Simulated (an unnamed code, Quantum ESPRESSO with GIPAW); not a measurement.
# 13C and 1H NMR of CH2NO, calculated, part 2 of 2

What would the 13C NMR spectrum of CH2NO look like, and which site gives which line?

Quantum ESPRESSO with GIPAW; PBEsol.

So far. Step 3 (Magnetic response): In this run the largest span is that of O (site symmetry 1), with principal values -250.1, -127.0 and 322.5 ppm.

### Step 4. Electric field gradients

Level of this step: DFT, PBEsol, plane-wave PAW, default files, scalar-relativistic, field gradients (unnamed code).

2H, 17O and 14N have a quadrupole moment, which couples to the field gradient and broadens the lines. The gradient is a property of the ground-state density and needs no response; it is taken from a second code that counts the whole PAW charge. C_Q = eQV_zz/h, with Q = 0.00285783 barn for 2H, -0.02558 barn for 17O, 0.02044 barn for 14N.

This step: DFT, PBEsol, plane-wave PAW, default files (PAW set soft_2), scalar-relativistic, field gradients (unnamed code), on the same atoms.

File input.yaml:

```yaml
crystal:
  lattice:
    - [3.4927, 0.0, 0.0]
    - [0.0, 6.1946, 0.0]
    - [-3.3809840745, 0.0, 8.2889836945]
  atoms:
    - { symbol: O, position: [0.3979157916, 0.655883317, 0.7605030983] }
    - { symbol: O, position: [0.6020842084, 0.155883317, 0.7394969017] }
    - { symbol: O, position: [0.6020842084, 0.344116683, 0.2394969017] }
    - { symbol: O, position: [0.3979157916, 0.844116683, 0.2605030983] }
    - { symbol: "N", position: [0.9370869773, 0.6045322476, 0.5027762096] }
    - { symbol: "N", position: [0.0629130227, 0.1045322476, 0.9972237904] }
    - { symbol: "N", position: [0.0629130227, 0.3954677524, 0.4972237904] }
    - { symbol: "N", position: [0.9370869773, 0.8954677524, 0.0027762096] }
    - { symbol: C, position: [0.1151071475, 0.7230161202, 0.6357832686] }
    - { symbol: C, position: [0.8848928525, 0.2230161202, 0.8642167314] }
    - { symbol: C, position: [0.8848928525, 0.2769838798, 0.3642167314] }
    - { symbol: C, position: [0.1151071475, 0.7769838798, 0.1357832686] }
    - { symbol: H, position: [0.9858234395, 0.8880392652, 0.6247420961] }
    - { symbol: H, position: [0.0141765605, 0.3880392652, 0.8752579039] }
    - { symbol: H, position: [0.0141765605, 0.1119607348, 0.3752579039] }
    - { symbol: H, position: [0.9858234395, 0.6119607348, 0.1247420961] }
    - { symbol: H, position: [0.7058352173, 0.6711690807, 0.3979885851] }
    - { symbol: H, position: [0.2941647827, 0.1711690807, 0.1020114149] }
    - { symbol: H, position: [0.2941647827, 0.3288309193, 0.6020114149] }
    - { symbol: H, position: [0.7058352173, 0.8288309193, 0.8979885851] }
kpoints:
  mp_grid: { grid: [6, 3, 2] }
scf:
  occupations: { method: fixed }
hamiltonian:
  xc: pbesol
  pseudopotentials: { kind: paw, frozen_core: stored }
output:
  forces: false
  stress: false
  efg:
    quadrupole_moments_barn: { O: -0.02558, "N": 0.02044, H: 0.00285783 }
  write_density: true
  write_potential: true
  elf: true
  volumetric_format: npy
```

Launch:

```bash
$ dft run input.yaml --threads 4 --pin off --max-ram 16384MiB --backend cpu --events-out ev --progress --plain --runs-dir out
```

The program printed:

```text
[... set-up, SCF cycles and energies left out ...]
--- PAW observables at the nuclei: V_zz in 10²¹ V/m², potentials from the cell's mean, atoms counted from 1 ---
  atom   1  O  V_zz =   -12.893938   η = 0.5365   by run symmetry: allowed   C_q = +7.9752 MHz
  atom   2  O  V_zz =   -12.893938   η = 0.5365   by run symmetry: allowed   C_q = +7.9752 MHz
  atom   3  O  V_zz =   -12.893938   η = 0.5365   by run symmetry: allowed   C_q = +7.9752 MHz
  atom   4  O  V_zz =   -12.893938   η = 0.5365   by run symmetry: allowed   C_q = +7.9752 MHz
  atom   5  N  V_zz =    +8.556408   η = 0.8330   by run symmetry: allowed   C_q = +4.2289 MHz
  atom   6  N  V_zz =    +8.556408   η = 0.8330   by run symmetry: allowed   C_q = +4.2289 MHz
  atom   7  N  V_zz =    +8.556408   η = 0.8330   by run symmetry: allowed   C_q = +4.2289 MHz
  atom   8  N  V_zz =    +8.556408   η = 0.8330   by run symmetry: allowed   C_q = +4.2289 MHz
  atom   9  C  V_zz =    +2.890158   η = 0.9262   by run symmetry: allowed
  atom  10  C  V_zz =    +2.890158   η = 0.9262   by run symmetry: allowed
  atom  11  C  V_zz =    +2.890158   η = 0.9262   by run symmetry: allowed
  atom  12  C  V_zz =    +2.890158   η = 0.9262   by run symmetry: allowed
  atom  13  H  V_zz =    +2.486447   η = 0.0831   by run symmetry: allowed   C_q = +0.1718 MHz
  atom  14  H  V_zz =    +2.486447   η = 0.0831   by run symmetry: allowed   C_q = +0.1718 MHz
  atom  15  H  V_zz =    +2.486447   η = 0.0831   by run symmetry: allowed   C_q = +0.1718 MHz
  atom  16  H  V_zz =    +2.486447   η = 0.0831   by run symmetry: allowed   C_q = +0.1718 MHz
  atom  17  H  V_zz =    +2.076734   η = 0.2297   by run symmetry: allowed   C_q = +0.1435 MHz
  atom  18  H  V_zz =    +2.076734   η = 0.2297   by run symmetry: allowed   C_q = +0.1435 MHz
  atom  19  H  V_zz =    +2.076734   η = 0.2297   by run symmetry: allowed   C_q = +0.1435 MHz
  atom  20  H  V_zz =    +2.076734   η = 0.2297   by run symmetry: allowed   C_q = +0.1435 MHz
--- Band table (eV; the first three rows and the last of 16) ---
  k-point 0: bands = ["-20.0725", "-19.7993", "-19.0150", "-18.9328", "-17.9029", "-17.6284", "-14.3991", "-14.0414", "-9.7944", "-9.5014", "-9.1289", "-8.0497", "-6.9004", "-6.4457", "-5.7167", "-5.5147", "-5.0327", "-4.5806", "-4.3066", "-3.8821", "-3.8756", "-3.8244", "-3.1988", "-2.7752", "-2.3535", "-2.3030", "-0.8736", "-0.8135", "0.2382", "0.2729", "0.5460", "0.6400", "1.1082", "1.3319", "5.3804", "5.7599", "6.2915", "6.9490", "7.6558", "8.3858", "8.4277", "9.1468", "9.7439", "10.0143", "10.4556", "10.9618", "11.1345", "11.7846", "12.2385", "12.3819", "12.4813", "13.5682", "13.8319", "13.8425"]
  k-point 1: bands = ["-19.9530", "-19.9530", "-18.9540", "-18.9540", "-17.7714", "-17.7714", "-14.2249", "-14.2249", "-9.6796", "-9.6796", "-8.6082", "-8.6082", "-6.2969", "-6.2969", "-6.1325", "-6.1325", "-4.9047", "-4.9047", "-3.8886", "-3.8886", "-3.4709", "-3.4709", "-3.2228", "-3.2228", "-2.3396", "-2.3396", "-0.8428", "-0.8428", "0.2008", "0.2008", "0.5920", "0.5920", "1.2026", "1.2026", "5.5547", "5.5547", "6.6332", "6.6332", "7.9562", "7.9562", "8.7932", "8.7932", "10.0979", "10.0979", "10.8052", "10.8052", "11.2089", "11.2089", "12.2787", "12.2787", "12.8142", "12.8142", "13.7426", "13.7426"]
  k-point 2: bands = ["-20.0091", "-19.8731", "-18.9888", "-18.9463", "-17.8417", "-17.7039", "-14.3192", "-14.1415", "-9.6548", "-9.5026", "-8.9286", "-8.4468", "-6.4362", "-6.3997", "-6.0043", "-5.7257", "-4.9929", "-4.7971", "-4.1454", "-4.0348", "-3.8542", "-3.7979", "-3.0109", "-2.8074", "-2.3397", "-2.2941", "-0.8824", "-0.8603", "0.1617", "0.2078", "0.6680", "0.7234", "1.1930", "1.3094", "5.3387", "5.4868", "6.5981", "6.8864", "7.6391", "7.9489", "8.8328", "9.3353", "9.7670", "10.0280", "10.5381", "10.8793", "11.3159", "11.6758", "12.2616", "12.4807", "12.8580", "13.2022", "13.3420", "13.7034"]
  k-point 15: bands = ["-19.8200", "-19.8200", "-18.8822", "-18.8822", "-17.7100", "-17.7100", "-14.2197", "-14.2197", "-9.5698", "-9.5698", "-8.6289", "-8.6289", "-6.3222", "-6.3222", "-6.1305", "-6.1305", "-4.9322", "-4.9322", "-4.7542", "-4.7542", "-3.7365", "-3.7365", "-3.2742", "-3.2742", "-2.9203", "-2.9203", "-1.3970", "-1.3970", "0.2445", "0.2445", "0.5005", "0.5005", "1.2970", "1.2970", "5.5035", "5.5035", "6.8892", "6.8892", "9.1642", "9.1642", "9.3320", "9.3320", "9.9430", "9.9430", "11.0569", "11.0569", "11.5864", "11.5864", "11.8609", "11.8609", "12.6280", "12.6280", "13.5887", "13.5887"]

[the lines on potentials at the nuclei are left out]
```

It took 2.7 s on 4 threads of Arm Neoverse V2, shared host; peak memory 0.56 GiB.

Among nuclei of half-integer spin the second-order effect is largest for 17O on O (spin 5/2, C_Q 7.98 MHz): at 9.4 T it moves the centre of gravity of the MAS line by -142 ppm from δ_iso, and by a quarter of that at twice the field, by δ_Q = −(3/40)(C_Q/ν0)²(1 + η²/3)[I(I+1) − 3/4]/[I²(2I−1)²] × 10⁶ ppm with ν0 = 54.3 MHz.

### Step 5. NMR parameters by site

Spectra are read against a reference compound, and shifts rise as shieldings fall. A slope other than one corrects for the functional's tendency to overstate or understate differences of shielding. For ¹H and ⁷Li, with little paramagnetic shielding, slope and scatter come mostly from geometry, vibration and the shape term.

Reference lines, from the same functional and files: 13C: δ = (162.2 − σ), zero at TMS, fitted to 6 measured values, from C, KHCO3, Li2CO3, MgCO3, Na2CO3 and SiC, with a scatter of 0.77 ppm r.m.s., on σ without the shape term; 1H: δ = (29.71 − σ) / 1.204, zero at TMS, fitted to 11 measured values, from Ca(BH4)2, Ca(OH)2, CsH2PO4, LiBH4, LiH, MgH2, NaH, NaOH and NH4H2PO4, with a scatter of 0.61 ppm r.m.s., with σ taken with the shape term of a sphere (6.1 ppm here). Kinds of site that fitted badly were split off after the misses were seen, so the scatter is that of the points kept.

Covalently bonded atoms count as neighbours within 1.18 times the sum of their radii. Otherwise a cation's neighbours lie within 1.2 times its shortest bond (1.3 for large cations, each anion's radius taken off where they differ), and an anion's are the cations that count it.

| site | atom no. | atoms in cell | surroundings | bonds (Å) | δ_iso (ppm) | C_Q (MHz) | η_Q |
| --- | --- | --- | --- | --- | --- | --- | --- |
| O | 1 | 4 | bound to C | 1.250 | - | 7.98 | 0.54 |
| N | 5 | 4 | bound to N and C and H | 1.06 to 1.37 | - | 4.23 | 0.83 |
| C | 9 | 4 | CONH | 1.11 to 1.34 | 153.1 | - | - |
| H(1) | 13 | 4 | bound to C | 1.107 | 6.02 | 0.172 | 0.08 |
| H(2) | 17 | 4 | bound to N, H bond to O at 1.68 Å | 1.063 | 11.90 | 0.144 | 0.23 |

The 2 H sites spread over 7.08 ppm in shielding, from H(2) (least shielded) to H(1).

Simulated spectrum: 13C MAS at 12.5 kHz, 18.8 T (201.3 MHz), lines broadened by 0.8 ppm; rigid lattice, with dipolar and J couplings left out. Its lines over 1.5 % of the strongest:

| δ (ppm) | area |
| --- | --- |
| 277.3 | 0.03 |
| 215.2 | 0.16 |
| 153.1 | 1.00 |
| 91.0 | 0.17 |
| 28.9 | 0.03 |

Spinning sidebands lie 62.1 ppm apart.

Simulated spectrum: 1H MAS at 100 kHz, 9.4 T (400.2 MHz), lines broadened by 0.5 ppm; rigid lattice, with dipolar and J couplings left out. Its lines over 1.5 % of the strongest:

| δ (ppm) | area |
| --- | --- |
| 11.90 | 1.00 |
| 6.02 | 1.00 |

At this broadening the 2 isotropic lines are resolved; in a real sample the residual dipolar coupling among these abundant spins may hide that.

Simulated spectrum: 17O static powder, 7.05 T (40.7 MHz), central transition to second order, lines broadened by 31 ppm; the axis counts ppm from the isotropic position of O, as −Δσ; rigid lattice, with dipolar and J couplings and satellite transitions left out.

offset (ppm), intensity and a bar:
```
      703       0.00 
      643       0.00 
      583       0.00 
      524       0.07 ##
      468       0.22 #######
      408       0.25 ########
      348       0.29 #########
      293       0.39 ############
      243       0.99 ##############################
      233       0.98 #############################
      173       0.79 ########################
      118       0.70 #####################
       58       0.64 ###################
       -2       0.60 ##################
      -62       0.59 ##################
     -117       0.58 #################
     -177       0.59 ##################
     -237       0.61 ##################
     -292       0.63 ###################
     -352       0.70 #####################
     -412       0.88 ##########################
     -439       1.00 ##############################
     -467       0.87 ##########################
     -527       0.68 ####################
     -587       0.60 ##################
     -647       0.54 ################
     -702       0.50 ###############
     -762       0.46 ##############
     -822       0.43 #############
     -877       0.42 #############
     -937       0.39 ############
     -997       0.23 #######
    -1052       0.04 #
    -1112       0.00 
    -1172       0.00 
    -1227       0.00
```

Most prominent maxima (ppm: height): 243: 0.99, -439: 1.00.

### Step 6. Other settings and structures

Each row names what was changed: another functional shows how far the paramagnetic term hangs on the exchange-correlation form.

Changes of σ_iso (ppm) against the run above (PBEsol, cutoffs 55 and 340 Ry, mesh 6×3×2).

| run | f-sum miss | O | N | C | H(1) | H(2) |
| --- | --- | --- | --- | --- | --- | --- |
| PBE | 0.0031 | +1.5 | -0.1 | -0.3 | +0.28 | +0.32 |

### Step 7. Summary of results

| Quantity | Value |
| --- | --- |
| 13C shift | 153.1 ppm |
| 1H shift | 11.90, 6.02 ppm |
| 2H size of C_Q | 0.144, 0.172 MHz |
| 17O shielding without shape term | -18.2 ppm |
| 17O size of C_Q | 7.98 MHz |
| 15N shielding without shape term | 61.7 ppm |
| 14N size of C_Q | 4.23 MHz |

In words: 13C has one site (CONH), with isotropic shift 153.1 ppm. 1H has 2 sites, in the ratio 1:1: H(2) (bound to N, H bond to O at 1.68 Å) at a shift of 11.90 and H(1) (bound to C) at a shift of 6.02 ppm. A finer mesh and a higher cutoff were not carried through on these files. The largest change with the functional is 1.5 ppm in absolute shielding; part of that drops out once each functional has its own reference line. Hydrogen's values are less sure: spans of ¹H carry errors of some ppm on PAW files, the bulk susceptibility matters on its narrow scale, and it is treated as a fixed classical nucleus at 0 K. In PBE checks against another PAW code, field gradients made this way came out (cores as stored) 4 to 9 % larger on O (three silicas and corundum) and 6 % smaller on Al (corundum alone). This build of gipaw.x prints that it is not audited and that its numbers are no references by themselves. It also reports spline_ps as false although the input sets it; why was not traced. The field gradients use PAW files made for PBE.

[Banner, clock, file and message-heading lines were taken out of the pw.x and gipaw.x logs.]

[Logs are printed without paths, hosts, clocks, repeated set-up lines and the standing remarks that a program may print on its own settings, such as how far it seeks lower states.]

[Hosts, paths, dates, database ids (printed as entryN), source tags and the programs' standing remarks are cut or masked in the printed files.]

[Where no reference line passes its bar on scatter, no shift is given, so a measured shift of this compound may stand uncompared.]

[This study's Quantum ESPRESSO runs used a patched development version (8.0dev).]
